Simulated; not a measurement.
# Bilayer T-PbI2: surface electronic structure, part 2 of 2

Aim: the bands that angle-resolved photoemission would see on bilayer T-PbI2, and the vacuum level.

DFT, PBEsol, plane-wave PAW, default files, scalar-relativistic (the session's first sound run).

So far, gap on the k-mesh (eV): step 2 (relaxation) 2.22.

**3. Bands by layer (continued)**

From the valence-band maximum. Table of planar mean, electrostatic potential by z:

```
z (Å)  planar mean, electrostatic potential (eV)
    0                                       6.20
    1                                       6.20
    2                                       6.20
    3                                       6.20
    4                                       6.20
    5                                       6.19
    6                                       5.92
    7                                       1.67
    8                                    0.00388
    9                                      -3.08
   10                                      -3.60
   11                                     -0.313
   12                                       1.18
   13                                       4.90
   14                                      0.623
   15                                     -0.702
   16                                      -4.47
   17                                     -0.976
   18                                      0.769
   19                                       4.03
   20                                       6.10
   21                                       6.20
   22                                       6.20
   23                                       6.20
   24                                       6.20
   25                                       6.20
```

Recipe: projected DOS times atomic cross section and asymmetry factor (unpolarised light, 54.7° from the beam), occupied states only, Fermi edge at 300 K, a Lorentzian width of 0.2 eV growing by 0.03 eV per eV of binding energy, and a resolution of 0.6 eV. Each atom is damped by exp[−depth/(λ cos θ)], θ = 60° from the normal, λ from the universal curve. Curves are cut 10 eV under the photon energy, above any shell that the free atom's threshold puts out of reach, or at the lower edge of the window: 10.3 eV at 21.2 eV, 17.9 eV at 60 eV, 17.9 eV at 1486.7 eV, 17.9 eV at 2150 eV and 17.9 eV at 5414.7 eV. Matrix elements of the solid and inelastic losses aren't modelled, nor non-dipole terms, which matter above 3 keV.

Share of each shell in the spectrum's area (%), by photon energy:

```
shell  21.2 eV  60 eV  1486.7 eV  2150 eV  5414.7 eV
 I 5s      0.0    1.2        7.5      7.7       11.0
 I 5p     91.4    3.2       16.1     15.8       16.8
Pb 6s      2.5    0.1        1.9      2.1        3.6
Pb 6p      6.1    0.3        0.9      1.0        1.6
Pb 5d      0.0   95.1       73.5     73.3       66.9
```

Cross sections used, in Mb an electron:

```
shell  21.2 eV  60 eV  1486.7 eV  2150 eV  5414.7 eV
 I 5s        -  0.063     9.6e-4   4.9e-4     8.5e-5
 I 5p      1.9  0.062     7.5e-4   3.7e-4     4.8e-5
Pb 6s     0.31  0.020     4.9e-4   2.7e-4     5.5e-5
Pb 6p     0.99  0.053     2.8e-4   1.6e-4     3.0e-5
Pb 5d        -    2.6     0.0037   0.0018     2.0e-4
```

Regions along c: top from 15.2 to 22.0 Å, middle from 10.5 to 15.2 Å.

States with weight above 0.08 nearest the zero at K of the zone, within the window kept, -6.9 to 5.8 eV (levels that the program groups as degenerate share a row):

```
E (eV)  weight, total  weight, top  weight, middle
 -2.98           2.00         0.50            0.99
 -2.64           1.00         0.24            0.52
 -2.58           2.00         0.76            0.48
 -2.33           1.00         0.31            0.39
 -1.40           2.00         0.70            0.61
 -0.78           2.00         0.54            0.91
 -0.52           1.00         0.32            0.36
 -0.04           1.00         0.27            0.45
  3.63           2.00         0.77            0.46
  4.22           2.00         0.75            0.49
```

States with weight above 0.08 nearest the zero at Γ of the zone, within the window kept, -6.9 to 5.8 eV (levels that the program groups as degenerate share a row):

```
E (eV)  weight, total  weight, top  weight, middle
 -1.76           1.00         0.19            0.62
 -1.16           2.00         0.26            1.48
 -1.00           1.00         0.42            0.15
 -0.99           2.00         0.65            0.70
 -0.82           2.00         0.86            0.28
 -0.74           1.00         0.43            0.13
 -0.71           2.00         0.49            1.02
  0.00           1.00         0.23            0.53
  2.22           1.00         0.33            0.35
  2.38           1.00         0.32            0.36
```

States with weight above 0.08 nearest the zero at M of the zone, within the window kept, -6.9 to 5.8 eV (levels that the program groups as degenerate share a row):

```
E (eV)  weight, total  weight, top  weight, middle
 -2.33           1.00         0.23            0.53
 -2.09           1.00         0.24            0.52
 -1.88           1.00         0.34            0.32
 -1.81           1.00         0.37            0.25
 -1.36           1.00         0.32            0.35
 -1.07           1.00         0.38            0.23
 -1.03           1.00         0.33            0.34
 -0.73           1.00         0.25            0.50
 -0.66           1.00         0.28            0.45
 -0.41           1.00         0.28            0.43
```

The largest force component on a free atom is 0.062 eV/Å. The relaxation held a dispersion term that this run leaves out, so the two needn't agree; the term doesn't enter the levels.

**4. With spin–orbit coupling**

This step: DFT, PBEsol, plane-wave PAW, default files, with spin-orbit coupling.

Spin–orbit coupling splits and shifts levels of heavy atoms, so the bands are solved again with spinors.

input.yaml

```yaml
crystal:
  lattice:
    - [4.5549999999, 0.0, 0.0]
    - [-2.2774999999, 3.9447457141, 0.0]
    - [0.0, 0.0, 25.67481]
  atoms:
    - { symbol: I, position: [0.3333333333, 0.6666666667, 0.6998438767] }
    - { symbol: Pb, position: [0.0, 0.0, 0.6283466554] }
    - { symbol: I, position: [0.6666666667, 0.3333333333, 0.5571804308] }
    - { symbol: I, position: [0.3333333333, 0.6666666667, 0.4428195692] }
    - { symbol: Pb, position: [0.0, 0.0, 0.3716533446] }
    - { symbol: I, position: [0.6666666667, 0.3333333333, 0.3001561233] }
kpoints:
  mp_grid: { grid: [6, 6, 1] }
  band_path:
    path:
      - [0.3333333333333, 0.3333333333333, 0.0]
      - [0.0, 0.0, 0.0]
      - [0.5, 0.0, 0.0]
      - [0.3333333333333, 0.3333333333333, 0.0]
    npoints: 20
scf:
  occupations: { method: fermi_dirac, width: 0.02 }
  n_extra_bands: 28
hamiltonian:
  xc: pbesol
  pseudopotentials: { kind: paw_fr }
output:
  forces: true
  write_potential: true
  volumetric_format: []
  fatbands: true
magnetization:
  noncollinear: true
  spin_orbit: true
```

Started as:

```sh
> dft run input.yaml --threads 4 --pin off --max-ram 12288MiB --backend cpu --events-out ev --progress --plain --runs-dir out
```

Elapsed: 10 min, on 4 threads of Arm Neoverse V1, shared host; peak memory 5 GiB.

This step gave:

```
free energy                                                         : -53329.7380 eV
Fermi energy                                                        : 0.7708 eV
gap on the k-mesh                                                   : 1.451 eV
gap on the path                                                     : 1.451 eV
least direct gap on the path                                        : 1.451 eV
valence top on path                                                 : 0 eV
ionisation potential, upper face                                    : 5.998 eV
upper vacuum level less the lowest empty level (Kohn–Sham affinity) : 4.547 eV
ionisation potential, lower face                                    : 5.998 eV
```

The electronic bands at the labelled points (eV, zero at the valence-band maximum; v1 is the highest filled band, c1 the lowest empty one):

```
  point     v4     v3     v2     v1    c1    c2    c3    c4
      K  -0.62  -0.62  -0.13  -0.13  2.82  2.82  3.39  3.39
halfway  -0.26  -0.26  -0.24  -0.24  2.52  2.52  2.56  2.56
      Γ  -0.56  -0.56   0.00   0.00  1.45  1.45  1.59  1.59
halfway  -0.47  -0.47  -0.12  -0.12  2.18  2.18  2.49  2.49
      M  -0.65  -0.65  -0.39  -0.39  2.46  2.46  2.68  2.68
halfway  -0.45  -0.45  -0.34  -0.34  2.78  2.78  2.97  2.97
      K  -0.62  -0.62  -0.13  -0.13  2.82  2.82  3.39  3.39
```

Side by side:

```
                                                                quantity  this run  base run  difference
                                   ionisation potential, upper face (eV)     5.998    6.2034      -0.205
upper vacuum level less the lowest empty level (Kohn–Sham affinity) (eV)    4.5472    3.9848       0.562
                                                  gap on the k-mesh (eV)    1.4508    2.2186      -0.768
```

One result that differs is the gap on the k-mesh, 1.45 eV against 2.22 eV.

**5. Summary of results**

```
ionisation potential          : 6.20 eV
electron affinity (Kohn–Sham) : 3.98 eV
```

**Reading.** The valence top of bilayer T-PbI2 lies 6.20 eV below the vacuum and the lowest empty level 3.98 eV without spin–orbit coupling (6.00 and 4.55 eV with it). The gap on the path is nearly direct (the least direct gap, at Γ, is within 0.03 eV); with spin–orbit coupling it is direct at Γ, 1.45 eV. At 21.2 eV the valence spectrum has its highest listed peak within 9.85 eV at 1.1 eV (I 5p). At 1486.7 eV the valence spectrum has its highest listed peaks within 13 eV at 1.0 eV (I 5p), 7.2 eV (Pb 6s) and 11.5 eV (I 5s), and the deeper Pb 5d line at 15.9 eV is higher still (without the spin–orbit splitting that a measurement shows). The shell named is the one with most of the intensity, cross sections included, not always the one with most states there. With spin-orbit coupling on, the ionisation potential moves from 6.20 to 6.00 eV. The in-plane lattice is the parent's, not this functional's own, and band edges are sensitive to such strain. Semilocal functionals put filled localised shells such as Pb 5d too near the top of the filled states. The affinity uses the Kohn–Sham gap, which is too small, so the true affinity is lower and the true ionisation potential usually higher.

[Logs are printed without paths, hosts, clocks, repeated set-up lines and the standing remarks that a program may print on its own settings, such as how far it seeks lower states.]

[Hosts, paths, dates, database ids (printed as entryN), source tags and the programs' standing remarks are cut or masked in the printed files.]

[Maps of the electrostatic potential energy from the program leave out the sawtooth potential of an applied field or a dipole correction, so their vacuum need not be flat; work functions include it.]
